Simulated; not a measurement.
# The vacancy V_Ga (site 2) in Ga2S3 (Cc) at charge 0

One charge state (0) of a vacancy in Ga2S3 (Cc), run in a cell of 80 host atoms with 1 Ga taken out.

Program: an electronic-structure code. Level of theory: plane-wave PAW DFT, r2SCAN and r2SCANh; relaxation and single points of a defect supercell. Results are calculated unless marked as measured.

This is a report of a sequence of runs, with most program output left out.

In doubt: the hybrid run may have settled on a false gap or state (step 4), so the values of those runs are not to be relied on; a hybrid run on one k-point (step 4), which bears on gaps, levels and energies.

## (1) Starting point

The cell holds 79 atoms: 31 Ga and 48 S. Cell: a = 12.974 Å, b = 12.974 Å, c = 14.120 Å, α = 116.6°, β = 116.6°, γ = 59.7°. It derives from Ga2S3 (space group Cc). Nearest the centre at fractional (0.277, 0.679, 0.435): S38 at 2.20 Å, S26 at 2.32 Å, S25 at 2.32 Å, S27 at 2.33 Å, Ga2 at 3.54 Å, Ga1 at 3.67 Å, Ga32 at 3.75 Å, Ga23 at 3.75 Å.

Coordinates:

Known beforehand: the electronic dielectric constant, principal values (5.90, 6.08, 6.28), and the static one, principal values (8.38, 9.25, 13.69), computed on the host (DFPT, PBEsol).

The cell's shortest repeat is 12.9 Å.

Spin is on, and the cell's moment is fixed at 3 μB.

## (2) Relaxing the atoms, r2SCAN

Each atom starts 0.03 Å or so off its site in a random direction. Forces are taken at the zone centre alone. The moment is locked at 3 μB to get this spin state; other moments, where tried, are runs of their own.

q0_M3.relax/input.yaml reads:

```yaml
crystal:
  lattice:
    - [5.62635049, -3.22913413, -0.00125333]
    - [5.62635049, 3.22913413, -0.00125333]
    - [-3.64324232, 0.0, 6.04713439]
  atoms:
    - { symbol: Ga, position: [0.730583, 0.863285, 0.380538] }
    - { symbol: Ga, position: [0.863285, 0.730583, 0.880538] }
    - { symbol: Ga, position: [0.358338, 0.553477, 0.370722] }
    - { symbol: Ga, position: [0.553477, 0.358338, 0.870722] }
    - { symbol: S, position: [0.74707, 0.572891, 0.497416] }
    - { symbol: S, position: [0.572891, 0.74707, 0.997416] }
    - { symbol: S, position: [0.414269, 0.240025, 0.487967] }
    - { symbol: S, position: [0.240025, 0.414269, 0.987967] }
    - { symbol: S, position: [0.909861, 0.088201, 0.014354] }
    - { symbol: S, position: [0.088201, 0.909861, 0.514354] }
  supercell: [2, 2, 2]
  defects: [{ vacancy: 23 }]
basis:
  ecutwfc: 500
  xc_grid: 2
hamiltonian:
  xc: r2scan
kpoints:
  mp_grid: { grid: [1, 1, 1] }
magnetization:
  spin_polarized: true
  initial_magnetization: 3
  spin_locking: { lock_magnetization: hard }
scf:
  occupations: { method: fixed }
  max_iter: 80
output:
  forces: true
  charged_corrections:
    epsilon: [[5.96, 0.0, -0.14], [0.0, 6.08, 0.0], [-0.14, 0.0, 6.22]]
    static_epsilon: [[9.44, 0.0, -2.12], [0.0, 9.25, 0.0], [-2.12, 0.0, 12.63]]
    defect_position: [0.276405, 0.679521, 0.43547]
relax:
  f_tol: 0.02
  max_steps: 60
  random_displacement: { amplitude: 0.03, seed: 9198 }
checkpoint:
  write: "../q0_M3.relax.run"
  compress: false
  write_wavefunctions: true
  write_every: 100000
```

The run is started by

```sh
$ dft run input.yaml --threads 32 --pin off --max-ram 131891MiB --backend cuda --events-out ev --progress --plain --runs-dir out
```

The job ended after 18 s (1 × NVIDIA GB200 with 32 threads of Arm Neoverse V2, shared host; peak memory 2.8 GiB; 66 s of CPU time).

The steps of the relaxation:

| step | energy less that of the first step (eV) | largest force component (eV/Å) |
| --- | --- | --- |
| 1 | 0.0000 | 0.9851 |
| 2 | -0.5884 | 0.6307 |
| 3 | -0.8205 | 0.2306 |
| 4 | -0.8947 | 0.2065 |
| 5 | -0.9302 | 0.0938 |
| 6 | -0.9261 | 0.1206 |
| 7 | -0.9418 | 0.0251 |
| 8 | -0.9424 | 0.0245 |
| 9 | -0.9431 | 0.0291 |
| 10 | -0.9444 | 0.0111 |
| 11 | -0.9444 | 0.0110 |
| 12 | -0.9447 | 0.0063 |

Relaxation step 6 was tried and not accepted.

The atoms that moved most (Å, from the sites as typed, ahead of the random displacement, the mean shift of all atoms taken out):

| atom | dx | dy | dz | length |
| --- | --- | --- | --- | --- |
| S38 | 0.136 | 0.224 | -0.670 | 0.720 |
| Ga23 | -0.089 | -0.125 | 0.102 | 0.184 |
| S26 | -0.044 | -0.101 | 0.141 | 0.179 |
| S59 | 0.093 | 0.100 | -0.115 | 0.179 |
| Ga61 | -0.016 | -0.151 | 0.082 | 0.173 |
| S19 | 0.112 | -0.038 | -0.063 | 0.134 |
| Ga1 | -0.087 | 0.054 | -0.073 | 0.125 |
| Ga22 | -0.036 | 0.072 | 0.086 | 0.118 |

The largest force component ends at 0.0063 eV/Å, within the tolerance of 0.02 eV/Å. The energy fell by 0.94 eV, counted from the randomly displaced start.

Neighbours of the ideal centre at the end:

| atom | distance (Å) |
| --- | --- |
| S38 | 1.809 |
| S26 | 2.177 |
| S25 | 2.276 |
| S27 | 2.347 |
| Ga2 | 3.484 |
| Ga23 | 3.584 |
| Ga1 | 3.702 |
| Ga32 | 3.731 |
| Ga30 | 3.745 |
| Ga61 | 3.765 |
| S34 | 3.768 |
| Ga22 | 3.781 |

## (3) Single point on the relaxed structure

This run also reports how far each state near the gap is spread, and the spin density at the nuclei.

q0_M3.semi/input.yaml reads:

```yaml
crystal:
  checkpoint: "../q0_M3.relax.run"
  host: checkpoint
basis:
  ecutwfc: 500
  xc_grid: 2
hamiltonian:
  xc: r2scan
kpoints:
  mp_grid: { grid: [1, 1, 1] }
magnetization:
  spin_polarized: true
  initial_magnetization: 3
  spin_locking: { lock_magnetization: hard }
scf:
  occupations: { method: fixed }
  max_iter: 80
output:
  forces: true
  charged_corrections:
    epsilon: [[5.96, 0.0, -0.14], [0.0, 6.08, 0.0], [-0.14, 0.0, 6.22]]
    static_epsilon: [[9.44, 0.0, -2.12], [0.0, 9.25, 0.0], [-2.12, 0.0, 12.63]]
    defect_position: [0.276405, 0.679521, 0.43547]
  eigenvalues: true
  eigenstates: { localisation: true }
  efg: {}
checkpoint:
  read: "../q0_M3.relax.run"
  write: "../q0_M3.semi.run"
  compress: false
  write_wavefunctions: false
  write_every: 100000
```

It took 5.7 s on 1 × NVIDIA GB200 with 32 threads; peak memory 2.7 GiB; 95 s of CPU time.

From eigenstates.tsv, first k-point; energies on the run's zero. The participation number counts the atoms that a state is spread over, of 79; bands count from 0.

| spin | band | energy (eV) | occupation | participation | largest share on | share |
| --- | --- | --- | --- | --- | --- | --- |
| down | 338 | 4.396 | 1.00 | 15.6 | S39 | 0.18 |
| down | 339 | 4.490 | 1.00 | 14.3 | S79 | 0.16 |
| down | 340 | 4.563 | 1.00 | 13.7 | S25 | 0.19 |
| down | 341 | 4.761 | 1.00 | 10.0 | S25 | 0.24 |
| down | 342 | 4.840 | 1.00 | 14.8 | S27 | 0.14 |
| down | 343 | 4.878 | 1.00 | 13.7 | S78 | 0.13 |
| down | 344 | 4.981 | 0.00 | 16.0 | S29 | 0.11 |
| down | 345 | 5.370 | 0.00 | 3.3 | S38 | 0.50 |
| down | 346 | 5.631 | 0.00 | 3.2 | S38 | 0.44 |
| down | 347 | 7.323 | 0.00 | 73.1 | Ga42 | 0.02 |
| down | 348 | 7.812 | 0.00 | 72.7 | Ga4 | 0.02 |
| up | 341 | 4.501 | 1.00 | 15.6 | S25 | 0.18 |
| up | 342 | 4.548 | 1.00 | 18.2 | S28 | 0.15 |
| up | 343 | 4.624 | 1.00 | 14.7 | S25 | 0.14 |
| up | 344 | 4.683 | 1.00 | 7.1 | S27 | 0.32 |
| up | 345 | 4.755 | 1.00 | 13.9 | S9 | 0.14 |
| up | 346 | 4.857 | 1.00 | 11.2 | S78 | 0.18 |
| up | 347 | 7.300 | 0.00 | 73.0 | Ga42 | 0.02 |
| up | 348 | 7.776 | 0.00 | 69.7 | Ga2 | 0.04 |
| up | 349 | 7.882 | 0.00 | 57.3 | Ga42 | 0.04 |
| up | 350 | 7.892 | 0.00 | 40.6 | Ga73 | 0.06 |
| up | 351 | 7.916 | 0.00 | 46.6 | Ga52 | 0.05 |

Under r2SCAN at the zone centre alone, the highest filled state is spin down, spread over 14 of 79 atoms, and the lowest empty one, 0.10 eV above it, is spin down, spread over 16 of 79 atoms.

The largest moments in the atoms' spheres: S38 0.66, S26 0.26, S49 0.15, S29 0.08, S39 0.07, S19 0.06 μB.

Contact couplings A = (2/3) μ0 ge μB gN μN ρs / (2S h), for each element's most abundant magnetic isotope:

| atom | isotope | distance from the centre (Å) | contact spin density (e/Å³) | A (MHz) |
| --- | --- | --- | --- | --- |
| Ga2 | 69Ga | 3.48 | -1.06 | -56.6 |
| S38 | 33S | 1.81 | 1.83 | 31.0 |
| Ga1 | 69Ga | 3.70 | -0.454 | -24.1 |
| S26 | 33S | 2.18 | 1.28 | 21.8 |
| Ga23 | 69Ga | 3.58 | -0.275 | -14.6 |
| S49 | 33S | 4.15 | 0.804 | 13.6 |
| Ga32 | 69Ga | 3.73 | -0.234 | -12.4 |
| Ga22 | 69Ga | 3.78 | -0.191 | -10.2 |
| Ga60 | 69Ga | 5.17 | -0.150 | -8.0 |
| Ga70 | 69Ga | 6.45 | -0.139 | -7.4 |

## (4) Levels and charges at this geometry, r2SCANh

Exact exchange opens the gap and lessens the self-interaction that spreads bound carriers; this run is a single point, since a relaxation would cost many times more. This run also reports how far each state near the gap is spread, and the spin density at the nuclei.

q0_M3.hyb/input.yaml, as its differences from q0_M3.semi/input.yaml of step 3:

```diff
@@ -7,3 +7,3 @@
 hamiltonian:
-  xc: r2scan
+  xc: r2scanh
 kpoints:
@@ -28,5 +28,5 @@
   read: "../q0_M3.relax.run"
-  write: "../q0_M3.semi.run"
+  write: "../q0_M3.hyb.run"
   compress: false
-  write_wavefunctions: false
+  write_wavefunctions: true
   write_every: 100000
```

Elapsed: 25 s, on 1 × NVIDIA GB200 with 32 threads; peak memory 3.4 GiB; 3.2 min of CPU time.

Under r2SCANh at the zone centre alone the largest force component on this structure is 0.12 eV/Å, so it isn't at rest in these settings.

Under r2SCANh at the zone centre alone, the highest filled state is spin down, spread over 15 of 79 atoms, and the lowest empty one, 0.38 eV above it, is spin down, spread over 15 of 79 atoms.

The largest moments in the atoms' spheres: S38 0.70, S26 0.28, S49 0.15, S29 0.09, S39 0.08, S58 0.07 μB.

Isotropic hyperfine couplings from the contact spin densities (Fermi contact term with core polarisation, no dipolar part), the largest:

| atom | isotope | distance from the centre (Å) | contact spin density (e/Å³) | A (MHz) |
| --- | --- | --- | --- | --- |
| Ga2 | 69Ga | 3.48 | -1.11 | -58.9 |
| S38 | 33S | 1.81 | 1.93 | 32.7 |
| Ga1 | 69Ga | 3.70 | -0.467 | -24.8 |
| S26 | 33S | 2.18 | 1.35 | 23.0 |
| Ga23 | 69Ga | 3.58 | -0.336 | -17.8 |

## (5) Outcome

```
charge                                                                 : 0
total moment                                                           : 3.00 μB, locked in the input
energy over the lowest state of this charge, uncorrected               : 0.02 eV
energy gained in the first finished relaxation of this state as set up : 0.94 eV, from the randomly displaced start
largest displacement from the ideal sites (r2SCAN)                     : 0.72 Å
atoms nearest to the centre (r2SCAN)                                   : S 1.81, S 2.18, S 2.28, S 2.35, Ga 3.48, Ga 3.58 Å
highest filled state at the first k-point (r2SCAN, zone centre alone)  : spin down, spread over 14 of 79 atoms
lowest empty state at the first k-point (r2SCAN, zone centre alone)    : 0.10 eV above it, spin down, spread over 16 of 79 atoms
largest moment in an atom's sphere (r2SCAN, zone centre alone)         : 0.66 μB on S38, 1.8 Å from the centre
largest contact hyperfine coupling (r2SCAN, zone centre alone)         : -57 MHz (69Ga, Ga2)
highest filled state at the first k-point (r2SCANh, zone centre alone) : spin down, spread over 15 of 79 atoms
lowest empty state at the first k-point (r2SCANh, zone centre alone)   : 0.38 eV above it, spin down, spread over 15 of 79 atoms
largest moment in an atom's sphere (r2SCANh, zone centre alone)        : 0.70 μB on S38, 1.8 Å from the centre
largest contact hyperfine coupling (r2SCANh, zone centre alone)        : -59 MHz (69Ga, Ga2)
```

At charge 0 the cell relaxes by 0.94 eV from its start (a figure that depends in part on that start) in its first finished relaxation; after the last one (r2SCAN) atoms stand up to 0.72 Å from the ideal sites; at the first k-point (r2SCAN, zone centre alone) the highest filled state is spread over 14 of 79 atoms and the lowest empty one lies 0.10 eV above it. Another run of this charge, with another spin or start, lies 0.02 eV lower under r2SCANh at the zone centre alone, a margin that sampling or further relaxation can turn. The energy fell by 0.945 eV from the randomly displaced start; against the sites as typed, S38 ends farthest off, by 0.72 Å, once the mean shift is taken out. What this leaves open (r2SCAN results): sampling at the zone centre alone can move energies of charged and open-shell states by tenths of an eV or more in cells of this size; r2SCAN makes the gap too small and tends to spread out bound carriers.

[Logs are printed without paths, hosts, clocks, repeated set-up lines and the standing remarks that a program may print on its own settings, such as how far it seeks lower states.]

[Hosts, paths, dates, database ids (printed as entryN), source tags and the programs' standing remarks are cut or masked in the printed files.]

[A defect's name tells the site on which it was built; relaxed atoms can leave that site.]

[For some hosts the program warned that the k-mesh of the response run may be too coarse for force constants and the static dielectric constant; such warnings are not shown here.]
